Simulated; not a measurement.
# Charge state +1 of Na_i (void) in CdS (F-43m), part 2 of 2

Aim: the structure, spin and electronic states of Na_i (void) in CdS (F-43m) with charge +1. The model is a cell of 54 host atoms with 1 Na put in.

Plane-wave PAW DFT, r2SCAN; relaxation and single points of a defect supercell at fixed charge in a uniform background.

So far: The structure; Relaxing the atoms, r2SCAN.

### 3. Single point on the relaxed structure

Level of this step: plane-wave PAW DFT, r2SCAN; single point of a charged defect supercell on the structure relaxed with r2SCAN; PAW set soft_1.

The relaxed structure is kept and the sampling changed to a 2×2×2 shifted mesh. This run also reports how far each state near the gap is spread.

The sampling is now a 2×2×2 shifted mesh.

File qp1.point/input.yaml:

```yaml
crystal:
  checkpoint: "../qp1.relax.run"
  host: checkpoint
total_charge: 1
basis:
  ecutwfc: 500
  xc_grid: 2
hamiltonian:
  xc: r2scan
  pseudopotentials: { kind: paw, paw: { folder: soft_1 } }
kpoints:
  mp_grid: { grid: [2, 2, 2], shift: [0.5, 0.5, 0.5] }
scf:
  occupations: { method: fermi_dirac, width: 0.01 }
  max_iter: 100
output:
  forces: true
  eigenvalues: true
  charged_corrections:
    epsilon: 6.49
    static_epsilon: 10.34
    defect_position: [0.083333, 0.75, 0.75]
  eigenstates: { localisation: true }
  populations: true
  band_densities: [{ bands: [v1, v1] }, { bands: [c1, c1] }]
  write_density: true
  write_potential: true
  volumetric_format: npy
checkpoint:
  read: "../qp1.relax.run"
  write: "../qp1.point.run"
  compress: false
  write_wavefunctions: false
  write_every: 100000
```

The run is started by

```sh
$ dft run input.yaml --threads 4 --pin off --max-ram 15073MiB --backend cpu --events-out ev --progress --plain --runs-dir out
```

Numbers of over 12 decimals in the logs are rounded to 6 here.

The log of the run:

```text
[...]
crystal.checkpoint: the structure is that of <dir>, a `relax` run, at its step 6: its result, under r2scan at a charge of 1 e; 55 atoms read, 0 with a starting moment; crystal.structure_sha256 for this input is
[...]
Crystal: 55 atoms, lattice volume = 1371.338 Å³
Basis set: ecut = 500 eV, 34717 PW (Γ), exchange–correlation on 192×192×192 points (8 copies of the dense FFT grid, shifted against one another)
Bands: 426, of which v1, the nominal top of the filled ones, is band 355 counted from 1 (354 counted from 0)
Symmetry: 1 space group operations
[...]
k-points: 4 of 8 (time reversal used)
[...]
SCF iter   7: F=-249239.992727 eV  HF=-249239.992727 eV  |F-HF|=1.34e-8  |Δ(HF+E_count)|=   4.09e-8  Δρ=1.13e-6  dr2=1.80e-8  dr2_τ=8.23e-10  ethr=1.41e-11  ⟨swp⟩=19.8  Hψ=13421  notcnv=0
SCF 1 converged in 7 iterations: F = -249239.992727 eV  dr2 = 1.80e-8
[...]
SCF converged after 7 iterations
Free energy (F): -249239.992727 eV
[...]
Internal energy: -249239.992727 eV  (E = F + TS)
E sigma→0 (E₀):  -249239.992727 eV
Fermi energy:    7.384007 eV
[...]
--- Forces (eV/Å), atoms counted from 1 ---
  atom   1  Cd     0.02652195     0.02450366     0.02610545
  atom   2  S     -0.02703666    -0.02566816    -0.02630821
  [... 2 atoms left out ...]
  atom   5  Cd     0.03448355     0.02351976     0.02888516
  [... 4 atoms left out ...]
  atom  10  S     -0.04127750    -0.03196042    -0.03242891
  [... 2 atoms left out ...]
  atom  13  Cd     0.03346082     0.03128137     0.02396638
  [... 2 atoms left out ...]
  atom  16  S     -0.02247338    -0.01893455    -0.01045645
  atom  17  Cd     0.01869949     0.01625458     0.01729895
  [... 17 atoms left out ...]
  atom  35  Cd     0.02513331     0.02781745     0.03267196
  [... 12 atoms left out ...]
  atom  48  S     -0.03323369    -0.03082309    -0.04051209
  [... 3 atoms left out ...]
  atom  52  S     -0.03383584    -0.03961665    -0.03172648
  [... 1 atom left out ...]
  atom  54  S     -0.01169868    -0.02020175    -0.01998853
  atom  55  Na     0.00135599     0.00097499     0.00265648
  max |Σ_I F_I| component: 6.66e-4 eV/Å
--- Charged-cell corrections in eV (Makov–Payne, q = +1.000 e, ε = 6.490 of the electrons, 10.340 with the ions) ---
[...]
E_corr1          = +0.288404  (monopole, q²α_M/2εL)
  F Makov-Payne    = n/a  (the rows are of the electrons' constant alone; dft place-levels tells what screens the charge)
[...]
--- Band table (eV) ---
[...]
[... further k-points left out ...]
--- Löwdin populations: 55 sites ---
  site symbol       q [e]
     0     Cd     18.7026
     1      S      7.0989
  [... 2 atoms left out ...]
     4     Cd     18.7148
  [... 4 atoms left out ...]
     9      S      7.1052
  [... 2 atoms left out ...]
    12     Cd     18.7148
  [... 2 atoms left out ...]
    15      S      7.1058
    16     Cd     18.7158
  [... 17 atoms left out ...]
    34     Cd     18.7147
  [... 12 atoms left out ...]
    47      S      7.1052
  [... 3 atoms left out ...]
    51      S      7.1052
  [... 1 atom left out ...]
    53      S      7.1058
    54     Na      8.4110
  spilling = 0.006981 (of n_electrons = 710.000000)
--- Band densities, each state counted as filled ---
  window                                       electrons  max residual (eV)  cut levels
  bands: [v1, v1]                               2.000000             1.6e-9           1
  bands: [c1, c1]                               2.000000             2.5e-4           0
```

The job ended after 6 min (4 threads of Arm Neoverse V1, shared host; peak memory 12 GiB; 22 min of CPU time).

Under r2SCAN at a 2×2×2 shifted mesh the largest force component on this structure is 0.05 eV/Å.

States next to the filling edge at the first k-point, on the run's own zero (eigenstates.tsv). The participation number counts the atoms that a state is spread over, of 55; bands count from 0.

| spin | band | energy (eV) | occupation | participation | largest share on | share |
| --- | --- | --- | --- | --- | --- | --- |
| both | 349 | 5.887 | 2.00 | 32.4 | S42 | 0.05 |
| both | 350 | 5.921 | 2.00 | 33.9 | S20 | 0.07 |
| both | 351 | 6.036 | 2.00 | 37.9 | S38 | 0.04 |
| both | 352 | 6.036 | 2.00 | 37.9 | S26 | 0.04 |
| both | 353 | 6.372 | 2.00 | 35.9 | S20 | 0.05 |
| both | 354 | 6.372 | 2.00 | 35.9 | S20 | 0.05 |
| both | 355 | 8.389 | 0.00 | 53.6 | Cd5 | 0.03 |
| both | 356 | 9.565 | 0.00 | 50.3 | Cd13 | 0.04 |
| both | 357 | 9.843 | 0.00 | 49.0 | Cd17 | 0.03 |
| both | 358 | 9.941 | 0.00 | 36.4 | Cd17 | 0.09 |
| both | 359 | 9.984 | 0.00 | 38.9 | Cd5 | 0.06 |

Under r2SCAN at the first k-point of a 2×2×2 shifted mesh, the highest filled state is spread over 36 of 55 atoms, and the lowest empty one, 2.02 eV above it, is spread over 54 of 55 atoms.

Löwdin populations of the atoms near the centre, and their excess over far atoms of the same element, which can also hold differences between inequivalent host sites (the log counts sites from 0):

| atom | distance from the centre (Å) | electrons | excess |
| --- | --- | --- | --- |
| Na55 | 0.01 | 8.411 | - |
| Cd5 | 2.80 | 18.715 | 0.016 |
| Cd17 | 2.81 | 18.716 | 0.017 |
| Cd13 | 2.81 | 18.715 | 0.016 |
| Cd35 | 2.82 | 18.715 | 0.016 |
| S52 | 2.86 | 7.105 | 0.009 |
| S54 | 2.87 | 7.106 | 0.009 |
| S48 | 2.87 | 7.105 | 0.009 |

Smooth density of the highest filled band in the ac plane at fractional y = 0.750, through the centre, with atoms of Na within 0.45 Å of it.

Ten even steps from '0' (0.00 × 1e-3 Å⁻³) to '9' (1.16 × 1e-3 Å⁻³), each cell a mean:
```
11000000225621000001227511000000111
32101110012332001210013322001110012
12111332101232112453101332112331000
00001344210001001465310011001343200
00000122210000000134320000000122210
00000001100000000011110000000000000
00000001110000000012211000000000110
10000001231000000013444110000001111
11000000121100000001238511000000001
11001110001110000000124532100000000
01001332100011001121002342101110000
00001233210000000122100011001121000
00000012210000000011110000000011000
00000000000000000000000000000001000
00000002221100000012211000000012211
10000002433210000013433110000014532
51000000235721000001349611000002449
42111221012322001210123421001100123
33212454200232113553102332101221001
01001355420000002465310011001221000
00000123321000000233310000000011000
00000000100000000001100000000000000
00000001211000000001211000000001000
00000002332110000002322110000001100
```
Columns run along a (12.5 Å), rows up along c (12.5 Å). Atoms in or near the plane, at fractional coordinates: Na at (0.08, 0.75).

Smooth density of the lowest empty band in the ac plane at fractional y = 0.750, through the centre, with atoms of Na within 0.45 Å of it.

Values in units of 1e-3 Å⁻³, 13 rows by 16 columns, each cell a mean:
```
2.6 1.4 0.9 1.4 1.6 1.4 1.2 0.7 0.9 1.5 1.3 1.6 1.0 1.0 2.1 2.8
2.2 1.2 0.4 0.4 1.1 2.0 1.6 0.5 0.3 0.7 1.7 1.9 0.9 0.3 0.5 1.6
0.6 1.0 0.5 0.5 0.8 1.6 1.9 1.2 0.6 0.5 1.2 1.9 1.6 0.9 0.5 0.7
1.2 1.7 0.7 1.8 2.0 2.2 2.3 2.0 1.8 1.4 1.5 1.9 2.2 2.4 2.2 2.0
2.7 1.1 0.7 1.9 3.0 2.3 2.5 1.6 1.6 1.7 1.2 1.7 1.5 2.2 3.0 2.5
2.8 1.4 0.4 0.6 1.8 2.7 2.5 1.1 0.5 1.1 1.9 1.8 0.9 0.6 1.6 2.8
2.6 1.9 0.7 0.4 0.7 1.9 2.4 1.4 0.5 0.5 1.1 1.5 1.1 0.5 0.5 1.6
2.0 2.1 1.7 1.3 1.2 1.6 2.0 1.9 1.4 1.1 1.2 1.4 1.4 1.3 1.2 1.4
1.7 1.6 1.5 2.0 1.5 1.6 1.6 1.4 1.8 1.6 1.4 1.5 1.1 1.4 2.0 1.4
1.5 1.1 0.5 0.8 1.4 1.5 1.2 0.6 0.7 1.3 1.5 1.5 0.8 0.6 1.2 1.6
2.0 1.4 0.5 0.3 0.7 1.4 1.3 0.6 0.3 0.5 1.4 1.9 1.1 0.5 0.5 1.3
2.1 1.9 1.3 0.8 0.7 1.1 1.3 1.1 0.8 0.7 1.2 1.8 2.0 1.8 1.5 1.7
2.6 2.0 1.9 2.0 1.5 1.5 1.3 1.2 1.5 1.5 1.5 1.8 1.9 2.5 2.8 2.3
```
Columns run along a (12.5 Å), rows up along c (12.5 Å). Atoms in or near the plane, at fractional coordinates: Na at (0.08, 0.75).

Valence density in the ac plane at fractional y = 0.750, through the centre, with atoms of Na within 0.45 Å of it. It is the smooth field of the valence electrons, not physical close to the nuclei.

Ten steps, logarithmic in the rise over the least value, from '0' (0 e/Å³) to '9' (15 e/Å³), each cell a mean:
```
21000000134431000000234421000001233
21100000013332100000123321000000112
11000000001111000000001111000000000
01100000000000000000000000000000000
15651000000000000000000000000000000
16997100000000000000000000000000000
03798310111000000001221100000001110
10133200122210000001344310000001222
21000000113332100001245431000001233
21100000012232100000123321000000123
11000000000111100000001111000000011
00000000000000000000000000000000000
00000000000000000000000000000000000
00000000000000000000000000000000000
00000000111100000001111000000001111
21000001233310000001233210000001233
42100000134431000001245421000001245
43100000012332100000123431000000123
11100000001111000000001111000000001
00000000000000000000000000000000000
00000000000000000000000000000000000
00000000000000000000000000000000000
00000000111100000001111000000001221
21000001233210000001233210000001233
```
Columns run along a (12.5 Å), rows up along c (12.5 Å). Atoms in or near the plane, at fractional coordinates: Na at (0.08, 0.75).

From the caveats of place-levels on the r2SCAN run of this state at a 2×2×2 shifted mesh, each cut to its opening words:

- charge +1: it parts from the run at its places by a charge that spreads by about 3.7 Å along one vector (1.8 Å or more is wide), by its potential at epsilon 6.49, taken [...]
- charge +1: its alignment with the host at atomic sites is doubtful: the mean over the far sites moves by -0.0688 eV from their farther parts to their nearer, more than [...]

### 4. Outcome

```
charge                                                                 : +1
total moment                                                           : none, the run has no spin polarisation
energy gained in the first finished relaxation of this state as set up : 1.35 eV, from the start as set up
largest displacement from the places given at the start                : 0.27 Å
neighbours of Na55                                                     : Cd 2.81, Cd 2.81, Cd 2.81, Cd 2.82, S 2.87, S 2.87, S 2.87, S 2.87, S 2.87, S 2.87 Å
highest filled state at the first k-point                              : spread over 36 of 55 atoms
lowest empty state at the first k-point                                : 2.02 eV above it, spread over 54 of 55 atoms
```

In words: At charge +1 the cell relaxes by 1.35 eV from its start (a figure that depends in part on that start) in its first finished relaxation; after the last one (r2SCAN) atoms stand up to 0.27 Å from the places given at the start; at the first k-point the highest filled state is spread over 36 of 55 atoms and the lowest empty one lies 2.02 eV above it. place-levels (r2SCAN) holds charge +1 at 0 μB, and puts (+1/0) at 1.55 eV (with band filling) above the valence top, with a gap of 1.54 eV. The energy fell by 1.345 eV from the randomly displaced start; against the sites as typed, Cd17 ends farthest off, by 0.27 Å, once the mean shift is taken out. Against a neutral run at the same places, place-levels reads the difference in charge as wide (3.69 Å where it is widest against the cell, wide from 1.76 Å); the carrier so read can be that of either run. Keep in mind: r2SCAN makes the gap too small and tends to spread out bound carriers; spin–orbit coupling, which can matter with heavy atoms, is left out.

[Logs are printed without paths, hosts, clocks, repeated set-up lines and the standing remarks that a program may print on its own settings, such as how far it seeks lower states.]

[Hosts, paths, dates, database ids (printed as entryN), source tags and the programs' standing remarks are cut or masked in the printed files.]

[A defect's name tells the site on which it was built; relaxed atoms can leave that site.]

[For some hosts the program warned that the k-mesh of the response run may be too coarse for force constants and the static dielectric constant; such warnings are not shown here.]
